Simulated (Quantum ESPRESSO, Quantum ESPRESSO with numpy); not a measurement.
# GaN: band edges against volume, part 3 of 3

How do the gap and the masses of GaN follow its volume? The cell was relaxed beforehand at this level; its volume lies 0.7 % under that of the starting entry.

Quantum ESPRESSO 7.5; DFT PBEsol, scalar-relativistic, plane waves, GBRV ultrasoft pseudopotentials.

So far, gap (eV): step 4 (band edges, V/V0 = 1) 1.73; step 10 (cell volume -4.0 %) 1.99; step 12 (cell volume +4.0 %) 1.48; step 14 (cell volume -6.0 %) 2.12; step 16 (cell volume +6.0 %) 1.36.

**18. Band edges, V/V0 = 0.91**

bands.in

```
&control
  verbosity = 'high'
   calculation = 'bands'
   prefix = 'x'
   outdir = './tmp'
   pseudo_dir = './pseudo'
/
&system
  nbnd = 20
   ibrav = 0
   nat = 2
   ntyp = 2
   ecutwfc = 45.0
   ecutrho = 270.0
   occupations = 'smearing'
   smearing = 'gaussian'
   degauss = 0.001
/
&electrons
  diago_full_acc = .true.
  diago_thr_init = 1.0d-9
   conv_thr = 1.0d-10
   mixing_beta = 0.7
   electron_maxstep = 100
/
ATOMIC_SPECIES
 Ga     69.7230  Ga.upf
 N      14.0070  N.upf
CELL_PARAMETERS angstrom
     0.000000000    2.178343514    2.178343514
     2.178343514    0.000000000    2.178343514
     2.178343514    2.178343514    0.000000000
ATOMIC_POSITIONS crystal
 Ga     0.000000000   0.000000000   0.000000000
 N      0.250000000   0.250000000   0.250000000
K_POINTS crystal
 106
   0.000000000  0.000000000  0.000000000 1
   0.000000000  0.002773553  0.002773553 1
   0.002773553  0.000000000  0.002773553 1
   0.002773553  0.002773553  0.000000000 1
   0.001961198  0.001961198  0.003922396 1
  -0.001961198  0.001961198  0.000000000 1
   0.001961198  0.003922396  0.001961198 1
  -0.001961198  0.000000000  0.001961198 1
      [... 98 more points cut here ...]
```

The run is started by

```
$ OMP_NUM_THREADS=1 mpirun -n 3 pw.x -nk 3 -in bands.in > bands.out
```

Output:

```text
[banner, memory and clock lines left out]
Program PWSCF v.7.5

     Atomic positions and unit cell read from directory:
     ./tmp/x.save/

     Message from routine setup:
     using ibrav=0 with symmetry is DISCOURAGED, use correct ibrav instead

     G-vector sticks info

     bravais-lattice index     =            0
     lattice parameter (alat)  =       5.8216  a.u.
     unit-cell volume          =     139.5101 (a.u.)^3
     number of atoms/cell      =            2
     number of atomic types    =            2
     number of electrons       =        24.00
[...]
31.1749  31.8472  31.8571  31.8571

          k = 0.0000 0.0039-0.0000 (   725 PWs)   bands (ev):

[...]
31.1749  31.8472  31.8571  31.8571

          k = 0.0000 0.0000 0.0039 (   725 PWs)   bands (ev):

[...]
31.1749  31.8472  31.8571  31.8571

     [... levels at further points cut ...]
          k = 0.0085-0.0085-0.0085 (   725 PWs)   bands (ev):

   -80.0353 -80.0353 -80.0353  -4.4035  -1.1019  -1.1019  -1.1018  -0.6561
    -0.6561  12.4404  12.4596  12.4596  14.8052  23.2998  23.3118  23.3118
    31.1739  31.8002  31.8002  31.8601

     XML data file, pseudopotentials, collected wavefunctions
```

Run time: 8.2 s. Hardware: 3 MPI ranks of Intel Xeon at 2.80GHz (Skylake/Cascade Lake), shared host; peak memory 0.19 GiB; 20 s of CPU time.

Principal masses from central differences at 0.008 and 0.03 1/Å; none where several bands meet, where no mass tensor could be fitted or where the gap at the point is too small for a parabola; 0.04 and 0.08 1/Å away from Γ, extrapolated to zero step, since the plane-wave count jumps with k. Band extrema:

```tsv
band	point	k1	k2	k3	valleys in the zone	degeneracy	E - E_VBM (eV)	direct gap there (eV)	m1 (m_e)	m2 (m_e)	m3 (m_e)	DOS mass of one valley (m_e)	conductivity mass (m_e)	non-parabolicity (1/eV)
conduction	Γ	0	0	0	1	1	2.327	2.327	0.202	0.202	0.202	0.202	0.202	-
valence	Γ	0	0	0	1	3	0	2.327	-	-	-	-	-	-
```

The gap is 2.327 eV, +595 meV against the first member of the series.

**19. Cell, V/V0 = 0.88**

The cell differs from the one that the last finished run ended in (a 3.081 → 3.046 Å, b 3.081 → 3.046 Å, c 3.081 → 3.046 Å).

scf.in

```
&control
   calculation = 'scf'
   prefix = 'x'
   outdir = './tmp'
   pseudo_dir = './pseudo'
   tprnfor = .true.
   tstress = .true.
/
&system
   ibrav = 0
   nat = 2
   ntyp = 2
   ecutwfc = 45.0
   ecutrho = 270.0
   occupations = 'smearing'
   smearing = 'gaussian'
   degauss = 0.001
/
&electrons
   conv_thr = 1.0d-10
   mixing_beta = 0.7
   electron_maxstep = 100
/
ATOMIC_SPECIES
 Ga     69.7230  Ga.upf
 N      14.0070  N.upf
CELL_PARAMETERS angstrom
     0.000000000    2.154137694    2.154137694
     2.154137694    0.000000000    2.154137694
     2.154137694    2.154137694    0.000000000
ATOMIC_POSITIONS crystal
 Ga     0.000000000   0.000000000   0.000000000
 N      0.250000000   0.250000000   0.250000000
K_POINTS automatic
 8 8 8 0 0 0
```

The run is started by

```
$ OMP_NUM_THREADS=1 mpirun -n 3 pw.x -nk 3 -in scf.in > scf.out
```

Output:

```text
[banner, memory and clock lines left out]
Program PWSCF v.7.5

     Message from routine setup:
     using ibrav=0 with symmetry is DISCOURAGED, use correct ibrav instead

     G-vector sticks info

     bravais-lattice index     =            0
     lattice parameter (alat)  =       5.7569  a.u.
     unit-cell volume          =     134.9109 (a.u.)^3
     number of atoms/cell      =            2
     number of atomic types    =            2
[...]
Total force =     0.000000     Total SCF correction =     0.000000

     Computing stress (Cartesian axis) and pressure

          total   stress  (Ry/bohr**3)                   (kbar)     P=      321.57
   0.00218597   0.00000000   0.00000000          321.57        0.00        0.00
   0.00000000   0.00218597  -0.00000000            0.00      321.57       -0.00
   0.00000000  -0.00000000   0.00218597            0.00       -0.00      321.57

     XML data file, charge density, pseudopotentials, collected wavefunctions
[key lines of the parts left out:]
!    total energy              =    -435.14979804 Ry
the Fermi energy is    15.0459 ev
convergence has been achieved in  10 iterations
```

Elapsed: 5.6 s, on 3 MPI ranks; peak memory 0.19 GiB; 14 s of CPU time.

The pressure is 32.16 GPa.

The run ends at a pressure of 32.16 GPa.

**20. Band edges, V/V0 = 0.88**

bands.in

```
&control
  verbosity = 'high'
   calculation = 'bands'
   prefix = 'x'
   outdir = './tmp'
   pseudo_dir = './pseudo'
/
&system
  nbnd = 20
   ibrav = 0
   nat = 2
   ntyp = 2
   ecutwfc = 45.0
   ecutrho = 270.0
   occupations = 'smearing'
   smearing = 'gaussian'
   degauss = 0.001
/
&electrons
  diago_full_acc = .true.
  diago_thr_init = 1.0d-9
   conv_thr = 1.0d-10
   mixing_beta = 0.7
   electron_maxstep = 100
/
ATOMIC_SPECIES
 Ga     69.7230  Ga.upf
 N      14.0070  N.upf
CELL_PARAMETERS angstrom
     0.000000000    2.154137694    2.154137694
     2.154137694    0.000000000    2.154137694
     2.154137694    2.154137694    0.000000000
ATOMIC_POSITIONS crystal
 Ga     0.000000000   0.000000000   0.000000000
 N      0.250000000   0.250000000   0.250000000
K_POINTS crystal
 106
   0.000000000  0.000000000  0.000000000 1
   0.000000000  0.002742733  0.002742733 1
   0.002742733  0.000000000  0.002742733 1
   0.002742733  0.002742733  0.000000000 1
   0.001939405  0.001939405  0.003878811 1
  -0.001939405  0.001939405  0.000000000 1
   0.001939405  0.003878811  0.001939405 1
  -0.001939405  0.000000000  0.001939405 1
      [... 98 more points cut here ...]
```

The run is started by

```
$ OMP_NUM_THREADS=1 mpirun -n 3 pw.x -nk 3 -in bands.in > bands.out
```

Output:

```text
[banner, memory and clock lines left out]
Program PWSCF v.7.5

     Atomic positions and unit cell read from directory:
     ./tmp/x.save/

     Message from routine setup:
     using ibrav=0 with symmetry is DISCOURAGED, use correct ibrav instead

     G-vector sticks info

     bravais-lattice index     =            0
     lattice parameter (alat)  =       5.7569  a.u.
     unit-cell volume          =     134.9109 (a.u.)^3
     number of atoms/cell      =            2
     number of atomic types    =            2
     number of electrons       =        24.00
[...]
32.2265  32.7283  32.7371  32.7371

          k = 0.0000 0.0039-0.0000 (   701 PWs)   bands (ev):

[...]
32.2265  32.7283  32.7371  32.7371

          k = 0.0000 0.0000 0.0039 (   701 PWs)   bands (ev):

[...]
32.2265  32.7283  32.7371  32.7371

     [... levels at further points cut ...]
          k = 0.0084-0.0084-0.0084 (   701 PWs)   bands (ev):

   -79.4255 -79.4255 -79.4255  -4.1136  -0.5511  -0.5511  -0.5510  -0.0590
    -0.0590  13.0669  13.0849  13.0849  15.6391  24.1369  24.1487  24.1487
    32.2152  32.6811  32.6811  32.7525

     XML data file, pseudopotentials, collected wavefunctions
```

Run time: 7.1 s. Hardware: 3 MPI ranks; peak memory 0.19 GiB; 19 s of CPU time.

Principal masses from central differences at 0.008 and 0.03 1/Å; none where several bands meet, where no mass tensor could be fitted or where the gap at the point is too small for a parabola; 0.04 and 0.08 1/Å away from Γ, extrapolated to zero step, since the plane-wave count jumps with k. Band extrema:

```tsv
band	point	k1	k2	k3	valleys in the zone	degeneracy	E - E_VBM (eV)	direct gap there (eV)	m1 (m_e)	m2 (m_e)	m3 (m_e)	DOS mass of one valley (m_e)	conductivity mass (m_e)	non-parabolicity (1/eV)
conduction	Γ	0	0	0	1	1	2.537	2.537	0.218	0.218	0.218	0.218	0.218	-
valence	Γ	0	0	0	1	3	0	2.537	-	-	-	-	-	-
```

The gap is 2.537 eV, +805 meV against the first member of the series.

**21. The series**

This step: DFT PBEsol, scalar-relativistic, plane waves, GBRV ultrasoft pseudopotentials (Quantum ESPRESSO with numpy post-processing).

Volume imposed; symmetry fixes shape and sites; hole masses are thermal values and scatter by a few per cent. Series, by row:

```tsv
V/V0	strain of the first free axis	strain of the second free axis	pressure (GPa)	volume (Å³/atom)	gap (eV)	VBM	CBM	electron conductivity mass (m_e)	hole conductivity mass (m_e)
0.88	-	-	32.16	9.996	2.537	Γ	Γ	0.218	0.918
0.91	-	-	22.06	10.34	2.327	Γ	Γ	0.202	0.931
0.94	-	-	13.47	10.68	2.123	Γ	Γ	0.187	0.944
0.96	-	-	8.47	10.9	1.99	Γ	Γ	0.177	0.951
0.98	-	-	4	11.13	1.86	Γ	Γ	0.167	0.961
1	-	-	-0.01	11.36	1.732	Γ	Γ	0.157	0.97
1.02	-	-	-3.63	11.59	1.607	Γ	Γ	0.147	0.981
1.04	-	-	-6.88	11.81	1.484	Γ	Γ	0.137	0.987
1.06	-	-	-9.79	12.04	1.364	Γ	Γ	0.127	0.995
```

**22. Results**

```yaml
v_v0_0p88: gap 2.537 eV, electron conductivity mass 0.218 mₑ, pressure 32.2 GPa
v_v0_0p91: gap 2.327 eV, electron conductivity mass 0.202 mₑ, pressure 22.1 GPa
v_v0_0p94: gap 2.123 eV, electron conductivity mass 0.187 mₑ, pressure 13.5 GPa
v_v0_0p96: gap 1.990 eV, electron conductivity mass 0.177 mₑ, pressure 8.5 GPa
v_v0_0p98: gap 1.860 eV, electron conductivity mass 0.167 mₑ, pressure 4.0 GPa
v_v0_1: gap 1.732 eV, electron conductivity mass 0.157 mₑ, pressure 0.0 GPa
v_v0_1p02: gap 1.607 eV, electron conductivity mass 0.147 mₑ, pressure -3.6 GPa
v_v0_1p04: gap 1.484 eV, electron conductivity mass 0.137 mₑ, pressure -6.9 GPa
v_v0_1p06: gap 1.364 eV, electron conductivity mass 0.127 mₑ, pressure -9.8 GPa
```

What this shows: A parabola through the 5 volumes nearest rest with the conduction minimum at Γ gives dE_g/dlnV = -6.32 eV at V/V0 = 1, and the pressures give a bulk modulus of 191 GPa there, so the gap moves by 33 meV/GPa. The structure type is kept, and no dislocations or phase changes relieve the strain. Masses in the series are curvatures where the edge is a single band and thermal averages where it is degenerate or crowded, so they are not all alike in kind. Semilocal functionals usually give gaps that are too small, and light masses that are too light along with them. Spin–orbit coupling is left out, which can shift and split bands of the heavier elements.

[Launcher and loader lines and one remark on files are left out of these logs.]

[Logs are printed without paths, hosts, clocks, repeated set-up lines and the standing remarks that a program may print on its own settings, such as how far it seeks lower states.]

[Hosts, paths, dates, database ids (printed as entryN), source tags and the programs' standing remarks are cut or masked in the printed files.]
